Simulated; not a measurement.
## GdAlGa: parallel and opposed starts

A self-consistent run ends on one state, which hangs on the start. Several orders of GdAlGa are therefore started and their energies compared.

Program: an electronic-structure code. Level of theory: LDA with U = 4.8 eV on Gd f; plane-wave spin-polarised DFT, collinear, default PAW files, self-consistent single point. Results are calculated unless marked as measured.

Report form: the programs' logs are mostly left out.

In doubt: couplings from runs with rigid moments are approximate, which bears on exchange couplings and what follows from them.

### Step 1. The starting structure

Symmetry: P-6m2, No. 187, hexagonal system. Conventional cell: a = 4.450 Å, b = 4.450 Å, c = 3.714 Å, α = 90.00°, β = 90.00°, γ = 120.00°. Gd has 6 Ga at 3.17 Å and 6 Al at 3.17 Å nearest. Nearest to Al lie 3 Ga at 2.57 Å and 6 Gd at 3.17 Å. Nearest to Ga lie 3 Al at 2.57 Å and 6 Gd at 3.17 Å. Farther neighbours are not listed.

### Step 2. Run 1 (ferro +)

The first start has every moment pointing the same way.

input.yaml reads:

```yaml
crystal:
  lattice:
    - [4.4499260338, 0.0, 0.0]
    - [-2.2249630169, 3.8537489902, 0.0]
    - [0.0, 0.0, 3.714484]
  atoms:
    - { symbol: Gd, position: [0.66666667, 0.33333333, 0.0], spin: 7.0 }
    - { symbol: Al, position: [0.0, 0.0, 0.5] }
    - { symbol: Ga, position: [0.33333333, 0.66666667, 0.5] }
magnetization:
  spin_polarized: true
kpoints:
  mp_grid: { grid: [12, 12, 12] }
hamiltonian:
  xc: lda
  hubbard: { sites: [{ species: Gd, l: f, u_eff: 4.8 }] }
scf:
  occupations: { method: fermi_dirac, width: 0.1 }
  lower_state_search: "off"
checkpoint:
  write: ground.run
  compress: false
  write_wavefunctions: false
  write_every: 100000
```

Run with:

```console
dft run input.yaml --threads 2 --pin off --max-ram 5120MiB --backend cpu --events-out ev --progress --plain --runs-dir out
```

Elapsed: 36 s, on 2 threads of Arm Neoverse V1, shared host; peak memory 0.72 GiB; 70 s of CPU time.

Site moment by atom:

```
atom  site moment (μB)
 Gd1              7.12
 Al2             -0.01
 Ga3             -0.01
```

The run ends ferromagnetic, with moments up to 7.12 μB.

### Step 3. Start 2: antiferro q=(0,1/2,0) +−

Wavevectors q are in fractions of the reciprocal vectors of the first cell as typed.

Opposed moments come next; the k mesh has the same density, so that energies compare.

The cell is doubled to 6 atoms to hold this order.

input.yaml, the sections that differ from step 2:

```yaml
crystal:
  lattice:
    - [4.4499260338, 0.0, 0.0]
    - [-4.4499260338, 7.7074979804, 0.0]
    - [0.0, 0.0, 3.714484]
  atoms:
    - { symbol: Gd, position: [0.66666667, 0.166666665, 0.0], spin: 7.0 }
    - { symbol: Gd, position: [0.66666667, 0.666666665, 0.0], spin: -7.0 }
    - { symbol: Al, position: [0.0, 0.0, 0.5] }
    - { symbol: Al, position: [0.0, 0.5, 0.5] }
    - { symbol: Ga, position: [0.33333333, 0.333333335, 0.5] }
    - { symbol: Ga, position: [0.33333333, 0.833333335, 0.5] }
kpoints:
  mp_grid: { grid: [12, 6, 12] }
# magnetization, hamiltonian, scf, checkpoint: as in step 2
```

It took 2.5 min on 2 threads; peak memory 1.7 GiB; 4.9 min of CPU time.

Site moment by atom:

```
atom  site moment (μB)
 Gd1              7.13
 Gd2             -7.13
 Al3              0.00
 Al4              0.00
 Ga5              0.00
 Ga6              0.00
```

The run ends antiferromagnetic, with moments up to 7.13 μB, 1.42 meV an atom below the first run in free energy.

### Step 4. Order 3, typed as antiferro q=(0,0,1/2) +−

The density is converged from the given moments; the state reached depends on that start.

This order needs a doubled cell of 6 atoms.

This run holds the same structure in another cell (b 8.900 → 4.450 Å, c 3.714 → 7.429 Å).

input.yaml, the sections that differ from step 3:

```yaml
crystal:
  lattice:
    - [4.4499260338, 0.0, 0.0]
    - [-2.2249630169, 3.8537489902, 0.0]
    - [0.0, 0.0, 7.428968]
  atoms:
    - { symbol: Gd, position: [0.66666667, 0.33333333, 0.0], spin: 7.0 }
    - { symbol: Gd, position: [0.66666667, 0.33333333, 0.5], spin: -7.0 }
    - { symbol: Al, position: [0.0, 0.0, 0.25] }
    - { symbol: Al, position: [0.0, 0.0, 0.75] }
    - { symbol: Ga, position: [0.33333333, 0.66666667, 0.25] }
    - { symbol: Ga, position: [0.33333333, 0.66666667, 0.75] }
kpoints:
  mp_grid: { grid: [12, 12, 6] }
# magnetization, hamiltonian, scf, checkpoint: as in step 3
```

It took 42 s on 2 threads; peak memory 0.95 GiB; 84 s of CPU time.

Site moment by atom:

```
atom  site moment (μB)
 Gd1              7.10
 Gd2             -7.10
 Al3              0.00
 Al4              0.00
 Ga5              0.00
 Ga6              0.00
```

The run ends antiferromagnetic, with moments up to 7.10 μB, 1.28 meV an atom above the first run in free energy.

### Step 5. Run 4 (antiferro q=(0,1/2,1/2) +−)

This order needs a doubled cell of 6 atoms.

This run holds the same structure in another cell (b 4.450 → 8.900 Å, c 7.429 → 5.796 Å, α 90.0 → 39.9°, β 90.0 → 112.6°).

input.yaml, the sections that differ from step 4:

```yaml
crystal:
  lattice:
    - [4.4499260338, 0.0, 0.0]
    - [-4.4499260338, 7.7074979804, 0.0]
    - [-2.2249630169, 3.8537489902, 3.714484]
  atoms:
    - { symbol: Gd, position: [0.66666667, 0.166666665, 0.0], spin: 7.0 }
    - { symbol: Gd, position: [0.66666667, 0.666666665, 0.0], spin: -7.0 }
    - { symbol: Al, position: [0.0, 0.75, 0.5] }
    - { symbol: Al, position: [0.0, 0.25, 0.5] }
    - { symbol: Ga, position: [0.33333333, 0.083333335, 0.5] }
    - { symbol: Ga, position: [0.33333333, 0.583333335, 0.5] }
kpoints:
  mp_grid: { grid: [12, 6, 12] }
# magnetization, hamiltonian, scf, checkpoint: as in step 4
```

It took 92 s on 2 threads; peak memory 1.6 GiB; 2.9 min of CPU time.

The run ends antiferromagnetic, with moments up to 7.14 μB, 2.80 meV an atom below the first run in free energy.

### Step 6. Energies of the orders

Lowest of the starts tried; no proof of the ground state. Ranking, by row:

```
               typed order        final state  order kept  energy over the lowest (meV an atom)  energy (meV a magnetic atom)  largest moment (μB)  net moment (μB a cell)  atoms
antiferro q=(0,1/2,1/2) +-  antiferromagnetic         yes                                     0                             0                7.142                       0      6
  antiferro q=(0,1/2,0) +-  antiferromagnetic         yes                                 1.375                         4.126                 7.13                       0      6
                   ferro +      ferromagnetic         yes                                 2.798                         8.393                7.117                   7.216      3
  antiferro q=(0,0,1/2) +-  antiferromagnetic         yes                                  4.08                         12.24                  7.1                       0      6
```

### Step 7. Check by the couplings

Couplings from a run on the lowest state (rigid moments), the nearest shells, then any above a tenth of the largest J:

```
 pair  distance (Å)  mean J (meV)  range within the shell (meV)
Gd–Gd          3.71        -0.259                             0
Gd–Gd          4.45        -0.875                         0.051
Gd–Gd          5.80         0.302                         0.024
Gd–Gd          7.43        -0.396                             0
Gd–Gd          7.71        0.0425                             0
Gd–Gd          8.56        -0.131                             0
Gd–Gd          8.66       -0.0698                             0
Gd–Gd          8.90        0.0506                             0
```

With E = −Σ J e·e over ordered pairs, summed pair by pair out to 11.77 Å, the orders cost (meV a magnetic atom):

```
               typed order  self-consistent  from the couplings
antiferro q=(0,1/2,1/2) +-              0.0                 0.0
  antiferro q=(0,1/2,0) +-              4.1                 3.0
                   ferro +              8.4                 8.0
  antiferro q=(0,0,1/2) +-             12.2                10.7
```

### Step 8. Results

```
lowest state found                : antiferromagnetic (typed antiferro q=(0,1/2,1/2) +−)
largest site moment in that state : 7.14 μB
net moment a cell in that state   : 0 μB
next state                        : antiferromagnetic, 4.13 meV a magnetic atom higher
```

In words: Of the runs that finished, the antiferromagnetic state from the start «antiferro q=(0,1/2,1/2) +−» lies lowest, with moments up to 7.14 μB, 4.1 meV a magnetic atom below the next, another antiferromagnetic state. The moments on Gd change by no more than 1 % between the orders, so they keep their size. A coupling run on the lowest state with moments reads a negative rotation (-4.2 meV a cell at q = (0.29, -0.29, -0.14) of its cell, a point of a coarse mesh), so another order, collinear or not, may lie lower; for orders in the ranking the self-consistent energies outweigh this reading. The couplings rank the orders as the self-consistent runs do; the largest miss is 1.56 meV, on an order at 12.2 meV. These are free energies at a smearing of 0.1 eV; extrapolated to zero width the step to the next state is 5.16 meV a magnetic atom.

To bear in mind: Only free energies at a smearing of 0.1 eV are compared; with states at the Fermi level the differences shift at zero width. Only 4 distinct end states were reached, which is no proof of the ground state: further patterns and wavevectors are not in the ranking. The cell is a computed entry of a database, at its computed volume; whether it is the phase that this substance takes at low temperature was not checked, so the results belong to this structure alone. The program's own search for lower states was off in the run that this rests on. The 4f shell is half filled, so it carries no orbital moment to first order.

[Logs and program files are shortened in this print: banners, set-up blocks, solver, clock and traceback lines can be left out without a mark of their own.]

[Logs are printed without paths, hosts, clocks, repeated set-up lines and the standing remarks that a program may print on its own settings, such as how far it seeks lower states.]

[Hosts, paths, dates, database ids (printed as entryN), source tags and the programs' standing remarks are cut or masked in the printed files.]

[Where a cell is said to come from a database of computed structures, the database is the Materials Project.]
